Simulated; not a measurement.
# How well the gap of MoS2 (P6_3/mmc) can be computed, part 2 of 2

The study climbs from cheap functionals to G0W0 on MoS2 (P6_3/mmc) and then asks what each convergence step is worth.

Density functionals, hybrids, G0W0, plane waves, PAW. Known limits of the many-body steps: not at the basis limit; no spin-orbit coupling; coarse k mesh.

So far. Step 11 (G0W0, 6×6×2 mesh, 688 empty bands, screening to 200 eV): Against the run with 6×6×2 mesh, 243 empty bands, screening to 100 eV, the gap moves by +0.05 eV.

The database entry behind the starting cell differs from later determinations by our own check (about 0.3 % long), so it need not match the best structure at ambient conditions.

In doubt: masses and optical values from hybrid runs of this build are listed as unsure (steps 12, 14), which bears on the screening that GW takes from such a start.

### Step 12. G0W0@HSE06, 6×6×2 mesh, 688 empty bands, screening to 200 eV

The same correction from a different start measures what one shot leaves open.

This step: G0W0 on HSE06, plane waves, PAW.

The input, input.yaml:

```yaml
crystal:
  lattice:
    - [3.169, 0.0, 0.0]
    - [-1.5845, 2.7444345046, 0.0]
    - [0.0, 0.0, 12.324]
  atoms:
    - { symbol: Mo, position: [0.3333333333, 0.6666666667, 0.25] }
    - { symbol: Mo, position: [0.6666666667, 0.3333333333, 0.75] }
    - { symbol: S, position: [0.3333333333, 0.6666666667, 0.623] }
    - { symbol: S, position: [0.6666666667, 0.3333333333, 0.123] }
    - { symbol: S, position: [0.3333333333, 0.6666666667, 0.877] }
    - { symbol: S, position: [0.6666666667, 0.3333333333, 0.377] }
kpoints:
  mp_grid: { grid: [6, 6, 2] }
hamiltonian:
  xc: hse06
scf:
  occupations: { method: fixed }
gw:
  n_empty_bands: 688
  ecut_chi: 200.0
  qp_bands: [v2, c2]
  qp_kpoints: band_edges
  screening: { model: contour_deformation }
```

On the command line:

```
$ dft run input.yaml --threads 3 --pin off --max-ram 64512MiB --backend cuda --events-out ev --progress --plain --runs-dir out --devices 1 --max-vram 24GiB  # rebuilt from the run's record
```

Run time: 73 s. Hardware: 1 × NVIDIA H100 80GB HBM3 (shared by 3 runs) with 3 threads of AMD EPYC 7R13 (Zen 3), shared host; peak memory 2.9 GiB; 1.7 min of CPU time.

Numbers from this step:

| Property | Result |
| --- | --- |
| bands summed | 714 |
| RPA ε∞ on this mesh (eigenvalues) | 5.127, 11.85, 11.85 |
| plane waves in the screening matrix | 701 |
| G0W0 gap on the mesh | 1.474 eV |
| k of the valence top | 0, 0, 0 |
| k of the conduction bottom | 0.1667, 0.1667, 0 |
| starting gap on the mesh | 1.444 eV |
| least direct G0W0 gap on the computed points | 2.235 eV |

Against the run with 6×6×2 mesh, 688 empty bands, screening to 200 eV on PBE, the gap moves by +0.22 eV, while the start moved by +0.56 eV.

### Step 13. G0W0@PBE, 6×6×2 mesh, 688 empty bands, screening to 200 eV, plasmon pole

A plasmon pole stands in for the full frequency dependence of the screening; this run shows what that costs in accuracy.

This step: G0W0 on PBE, plane waves, PAW.

input.yaml, as its differences from that of step 12:

```diff
@@ -15,3 +15,3 @@
 hamiltonian:
-  xc: hse06
+  xc: pbe
 scf:
@@ -23,2 +23,2 @@
   qp_kpoints: band_edges
-  screening: { model: contour_deformation }
+  screening: { model: godby_needs }
```

It took 47 s on 1 × NVIDIA H100 80GB HBM3 (shared by 3 runs) with 3 threads; peak memory 4.8 GiB.

Numbers from this step:

```yaml
bands_summed: 714
plasmon_pole_fit_frequency: 25.86 eV
rpa_eps_infinity_on_this_mesh_eigenvalues: 6.227, 14.96, 14.96
plane_waves_in_the_screening_matrix: 701
g0w0_gap_on_the_mesh: 1.262 eV
k_of_the_valence_top: 0, 0, 0
k_of_the_conduction_bottom: 0.1667, 0.1667, 0
starting_gap_on_the_mesh: 0.8857 eV
least_direct_g0w0_gap_on_the_computed_points: 2.156 eV
```

Against the run with 6×6×2 mesh, 688 empty bands, screening to 200 eV, the gap moves by +0.004 eV.

### Step 14. G0W0@PBE0, 6×6×2 mesh, 688 empty bands, screening to 200 eV

This step: G0W0 on PBE0, plane waves, PAW.

input.yaml, as its differences from that of step 13:

```diff
@@ -15,3 +15,3 @@
 hamiltonian:
-  xc: pbe
+  xc: pbe0
 scf:
@@ -23,2 +23,2 @@
   qp_kpoints: band_edges
-  screening: { model: godby_needs }
+  screening: { model: contour_deformation }
```

It took 74 s on 1 × NVIDIA H100 80GB HBM3 (shared by 3 runs) with 3 threads; peak memory 2.9 GiB; 98 s of CPU time.

This step gave:

```yaml
bands_summed: 714
rpa_eps_infinity_on_this_mesh_eigenvalues: 4.733, 10.23, 10.23
plane_waves_in_the_screening_matrix: 701
g0w0_gap_on_the_mesh: 1.605 eV
k_of_the_valence_top: 0, 0, 0
k_of_the_conduction_bottom: 0.1667, 0.1667, 0
starting_gap_on_the_mesh: 2.111 eV
least_direct_g0w0_gap_on_the_computed_points: 2.360 eV
```

Against the run with 6×6×2 mesh, 688 empty bands, screening to 200 eV on HSE06, the gap moves by +0.13 eV, while the start moved by +0.67 eV.

### Step 15. The ladder

Times are wall times on 1 × NVIDIA H100 80GB HBM3 (shared by 3 runs) with 3 threads of AMD EPYC 7R13 (Zen 3), shared host, good to a factor of about two. G0W0 rows are gaps on the mesh, lowered by the amount that the mesh misses the start's edges, a rough step that assumes the same correction there.

```
                                   level  gap (eV)  least direct gap (eV)   time
                                     PBE      0.88                   1.65  6.3 s
                                     LDA      0.81                   1.65  8.1 s
                                 PBE+SOC      0.88                   1.62  4.1 s
                                  r2SCAN      0.99                   1.76  3.9 s
                                   HSE06      1.44                   2.12   18 s
                                    PBE0      2.11                   2.78   21 s
                                DDH-PBE0      1.27                   2.02   38 s
              G0W0@PBE (243 empty bands)      1.21                      -   12 s
              G0W0@PBE (688 empty bands)      1.26                      -   30 s
            G0W0@HSE06 (688 empty bands)      1.47                      -   73 s
G0W0@PBE (688 empty bands, plasmon pole)      1.26                      -   47 s
             G0W0@PBE0 (688 empty bands)      1.61                      -   74 s
```

### Step 16. Adding up the best estimate

```
                                                                   term      eV  running total (eV)
                                             G0W0 on the mesh, top rung   1.258               1.258
to the limit, by a line in one over the bands through the two top rungs  +0.031               1.288
                                            spin-orbit change, from PBE  −0.005               1.283
```

Changes that are not added in, each against a run with equal bands and cutoff:

```
                                 change      eV
                            start HSE06   +0.22
plasmon pole in place of full frequency  +0.004
                             start PBE0   +0.35
```

### Step 17. Outcome

```yaml
pbe_gap: 0.88 eV, indirect
hse06: 1.44 eV
pbe0: 2.11 eV
ddh_pbe0: 1.27 eV
g0w0_top_rung_on_the_mesh: 1.26 eV
best_estimate_g0w0_pbe_with_spin_orbit_change: 1.28 eV
gw_settings_of_the_top_rung: 6×6×2 mesh, 688 empty bands, screening to 200 eV
known_limits: one-shot GW, static lattice; one k mesh, untested; coarse k mesh
```

In words: The best estimate for G0W0@PBE is 1.28 eV, indirect by PBE+SOC, against 0.88 eV at the start (both with spin-orbit coupling). The limit rests on the two highest rungs, unchecked by another pair. Of the changes left open the largest, +0.35 eV, comes from starting at PBE0. Among the functionals DDH-PBE0 comes nearest: −0.02 eV from the estimate without its spin-orbit term (1.29 eV). That ranking leans on the start chosen for G0W0. The RPA ε∞ on the GW mesh averages 12.0 against 12.4 from perturbation theory, which takes a denser mesh of its own and holds the xc response as well. All runs took 5.9 min, 67 % of it in G0W0. The 6×6×2 mesh is coarse for this cell (its supercell is 19 Å along the shortest edge). The RPA ε∞ on it, from the PBE start, is 6.23 and 14.96; such meshes misread the long-range screening, most where the gap is narrow.

[Paths, hosts, dates, memory and timing lines, banners, echoed tables and standing remarks are left out of the program output.]

[Logs are printed without paths, hosts, clocks, repeated set-up lines and the standing remarks that a program may print on its own settings, such as how far it seeks lower states.]

[Runs of the session that timed out or met a known fault of the program may be left out.]

[Cells called generated may have been cut or substituted from an entry of the Crystallography Open Database or the Materials Project.]

[Hosts, paths, dates, database ids (printed as entryN), source tags and the programs' standing remarks are cut or masked in the printed files.]
